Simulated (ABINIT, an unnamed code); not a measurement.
# CsPbF3 (Pm-3m): G0W0 on several meshes in ABINIT, part 2 of 2

Wanted: mesh dependence and cost of G0W0 for CsPbF3 (Pm-3m).

ABINIT 10.8.3; PBEsol and many-body steps on it, plane waves. Known limits of the many-body steps: not at the basis limit; exchange with frozen shells missing; no spin-orbit coupling; coarse k mesh.

So far. Step 4 (2×2×2): The gap on the mesh goes from 2.53 eV to 4.11 eV, a correction of +1.58 eV. Step 5 (Empty states on the mesh, 4×4×4 mesh, 102 bands): On this mesh the gap is 2.530 eV.

### 7. 4×4×4

This step: G0W0 on PBEsol, plane waves, norm-conserving pseudopotentials.

Contents of run.abi:

```
acell 3*1.0 Angstrom
rprim 
  4.774800000000 0.000000000000 0.000000000000
  0.000000000000 4.774800000000 0.000000000000
  0.000000000000 0.000000000000 4.774800000000
ntypat 3
znucl 55 82 9
natom 5
typat 1 2 3 3 3
xred 
  0.500000000000 0.500000000000 0.500000000000
  0.000000000000 0.000000000000 0.000000000000
  0.500000000000 0.000000000000 0.000000000000
  0.000000000000 0.500000000000 0.000000000000
  0.000000000000 0.000000000000 0.500000000000
pp_dirpath "pseudos"
pseudos "Cs.upf, Pb.upf, F.upf"
ecut 36
ngkpt 4 4 4
nshiftk 1
shiftk 0 0 0
kptopt 1
chksymbreak 0
istwfk *1
occopt 1
irdwfk 1
optdriver 4
nband 94
gwcalctyp 0
ecutsigx 36
symsigma 1
nkptgw 2
kptgw 
  0.5000000000 0.5000000000 0.5000000000
  0.0000000000 0.0000000000 0.0000000000
bdgw 
  19 25
  20 25
ecuteps 4.2
irdscr 1
ppmodel 1
indata_prefix "in"
outdata_prefix "out"
tmpdata_prefix "tmp"
```

On the command line:

```
$ OMP_NUM_THREADS=1 mpirun -n 4 abinit run.abi > log
```

Numbers of over 12 decimals in the logs are rounded to 6 here.

Output:

```text
.Version 10.8.3 of ABINIT. v10.8.2 released Aug 2026.

 Symmetries : space group Pm -3 m (#221); Bravais cP (primitive cubic)
[... echo of the input left out ...]
== DATASET  1 ==================================================================
-   mpi_nproc: 4, omp_nthreads: 1 (-1 if OMP is not activated)

--- !DatasetInfo
iteration_state: {dtset: 1, }
dimensions: {natom: 5, nkpt: 10, mband: 94, nsppol: 1, nspinor: 1, nspden: 1, mpw: 7624, }
cutoff_energies: {ecut:  36.0, pawecutdg:  -1.0, }
electrons: {nelect:   4.40000000E+01, charge:   0.00000000E+00, occopt:   1.00000000E+00, tsmear:   1.00000000E-02, }

 SIGMA: Calculation of the GW corrections

 Based on a program developped by R.W. Godby, V. Olevano, G. Onida, and L. Reining.
 Incorporated in ABINIT by V. Olevano, G.-M. Rignanese, and M. Torrent.
.Using double precision arithmetic ; gwpc =  8

[... cell and pseudopotentials left out ...]
--------------------------------------------------------------------------------

 ==== K-mesh for the wavefunctions ====
 Number of points in the irreducible wedge :    10
[... list of points left out ...]
 Together with 48 symmetry operations and time-reversal symmetry
 yields    64 points in the full Brillouin Zone.

 ==== Q-mesh for screening function ====
 Number of points in the irreducible wedge :    10
[... list of points left out ...]
 Together with 48 symmetry operations and time-reversal symmetry
 yields    64 points in the full Brillouin Zone.

 vcoul_init : cutoff-mode = AUXILIARY_FUNCTION
 q-points for optical limit:   1
     1)      0.000010    0.000020    0.000030
 setmesh: FFT mesh size selected  =    50x   50x   50
          total number of points  =       125000

 Number of electrons calculated from density =   44.0000; Expected =   44.0000
[...]
number of omega for Sigma on real axis              0
 max omega for Sigma on real axis  [eV]           0.00
 zcut for avoiding poles [eV]                     0.10

 EPSILON^-1 parameters (SCR file):
 dimension of the eps^-1 matrix on file            305
 dimension of the eps^-1 matrix used               305
 number of plane-waves for wavefunctions          7521
 number of bands                                    94
 number of q-points in IBZ                          10
 number of frequencies                               2
 number of real frequencies                          1
 number of imag frequencies                          1

 matrix elements of self-energy operator (all in [eV])

 Perturbative Calculation

--- !SelfEnergy_ee
iteration_state: {dtset: 1, }
kpoint     : [   0.500,    0.500,    0.500, ]
spin       : 1
KS_gap     :    2.530
QP_gap     :    4.157
Delta_QP_KS:    1.626
data: !SigmaeeData |
     Band     E0 <VxcDFT>   SigX SigC(E0)      Z dSigC/dE  Sig(E)    E-E0       E
       19  -0.527 -21.816 -29.682   6.104   0.761  -0.315 -23.157  -1.341  -1.868
       20  -0.527 -21.816 -29.682   6.104   0.761  -0.315 -23.157  -1.341  -1.868
       21  -0.527 -21.816 -29.682   6.104   0.761  -0.315 -23.157  -1.341  -1.868
[...]
--- !SelfEnergy_ee
iteration_state: {dtset: 1, }
kpoint     : [   0.000,    0.000,    0.000, ]
spin       : 1
KS_gap     :    8.096
QP_gap     :   10.391
Delta_QP_KS:    2.295
data: !SigmaeeData |
     Band     E0 <VxcDFT>   SigX SigC(E0)      Z dSigC/dE  Sig(E)    E-E0       E
[...]
24   7.539  -7.587  -3.371  -2.960   0.869  -0.150  -6.495   1.093   8.632
       25   7.539  -7.587  -3.371  -2.960   0.869  -0.150  -6.495   1.093   8.632

== END DATASET(S) ==============================================================
================================================================================

 -outvars: echo values of variables after computation  --------
           etotal      0.0000000000E+00
            nband          94
             nkpt          10
          spgroup         221
 [... the other variables as echoed above ...]

 Calculation completed.
```

This step gave:

```yaml
g0w0_gap_on_the_points_computed: 4.156 eV
starting_gap_on_the_mesh: 2.530 eV
k_of_the_valence_top: 0.5, 0.5, 0.5
k_of_the_conduction_bottom: 0.5, 0.5, 0.5
z_at_the_valence_top: 0.801
z_at_the_conduction_bottom: 0.858
least_direct_g0w0_gap_on_the_computed_points: 4.156 eV
```

Against G0W0 in ABINIT (2×2×2 mesh, 94 bands, screening to 114.3 eV, Godby-Needs plasmon pole), the gap moves by +0.042 eV.

### 8. The runs together

```
  run   mesh  bands  screening cutoff (eV)  DFT gap (eV)  gap on the mesh (eV)  direct (eV)  ε∞ used
2×2×2  2×2×2     94                  114.3         2.530                 4.114        4.114     4.45
4×4×4  4×4×4     94                  114.3         2.530                 4.156        4.156     3.16
```

### 9. Outcome

| Quantity | Value |
| --- | --- |
| 2×2×2 | 4.114 eV |
| 4×4×4 | 4.156 eV |
| known limits | not at the basis limit; exchange with frozen shells missing; no spin-orbit coupling; coarse k mesh |

In words: 4×4×4: +0.042 eV against 2×2×2. Bands and cutoff are finite, so the gap is not at the basis limit. The miss can reach some tenths of an eV and take either sign; the mesh is an error of its own. In the G0W0 runs levels were corrected at 2 k points alone, so a gap called «on the mesh» is the least over those, and an edge elsewhere would be missed. The 2×2×2 mesh is coarse for this cell, which bears on the long-range parts of exchange and screening. Where an edge is built on 6p states of lead, bismuth or thallium, scalar-relativistic gaps usually stand too wide, by a few tenths to over one eV. This is the ideal cubic cell; many perovskites, halides above all, are cubic only on average, and local tilts or off-centring can widen the gap. The norm-conserving file of at least one element keeps a d shell over frozen s and p shells of the same row. Exchange with those shells is missing from the self-energy, an error of 0.3 to 0.9 eV in cases checked, whose sign depends on which edge lies on those atoms. The many-body steps are scalar-relativistic: spin-orbit coupling is not in them.

[Paths, hosts, dates, memory and timing lines, banners, echoed tables and standing remarks are left out of the program output.]

[Logs are printed without paths, hosts, clocks, repeated set-up lines and the standing remarks that a program may print on its own settings, such as how far it seeks lower states.]

[Runs of the session that timed out or met a known fault of the program may be left out.]

[Hosts, paths, dates, database ids (printed as entryN), source tags and the programs' standing remarks are cut or masked in the printed files.]

[G0W0 gaps are taken among the corrected bands and points alone; a level outside them can change the order at an edge.]

[Where the unnamed code stands beside ABINIT at settings called matched, ABINIT's density can come from a denser mesh and the files from another edition; pairs whose starting gaps differed by over 0.03 eV were left out, so agreement reads better than it is.]
